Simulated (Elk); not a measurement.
An input for Elk 11.2.3 (patched build) (Ca2Sn (Fm-3m)):

```
tasks
  320

xctype
  22

rgkmax
  8.5

gmaxvr
  18.0

lmaxapw
  10

lmaxo
  8

nxlo
  2

lorbcnd
  .true.

autolinengy
  .true.

tshift
  .false.

ngridk
  4 4 4

vkloff
  0.05 0.15 0.25

nempty
  10

swidth
  0.00551

scissor
  0.01270

gmaxrf
  1.5

wplot
  200 100 0
  0.0 0.3691

optcomp
  1 1
  2 2
  3 3

fxctype
  1

sppath
  './'

avec
  0.0000000000 7.1441679311 7.1441679311
  7.1441679311 0.0000000000 7.1441679311
  7.1441679311 7.1441679311 0.0000000000

atoms
  2
  'Ca.in'
  2
  0.7500000000 0.7500000000 0.7500000000
  0.2500000000 0.2500000000 0.2500000000
  'Sn.in'
  1
  0.0000000000 0.0000000000 0.0000000000
```

```sh
OMP_NUM_THREADS=4 elk > log
```

Estimate wall time and host memory on 4 threads of Arm Neoverse V1, shared host.

It took 35 s; on shared hardware allow 18 s to 71 s. Peak host memory was 0.29 GiB.

[Paths, hosts, dates, memory and timing lines, banners, echoed tables and standing remarks are left out of the program output.]

[Logs are printed without paths, hosts, clocks, repeated set-up lines and the standing remarks that a program may print on its own settings, such as how far it seeks lower states.]

[Runs of the session that timed out or met a known fault of the program may be left out.]

[Hosts, paths, dates, database ids (printed as entryN), source tags and the programs' standing remarks are cut or masked in the printed files.]
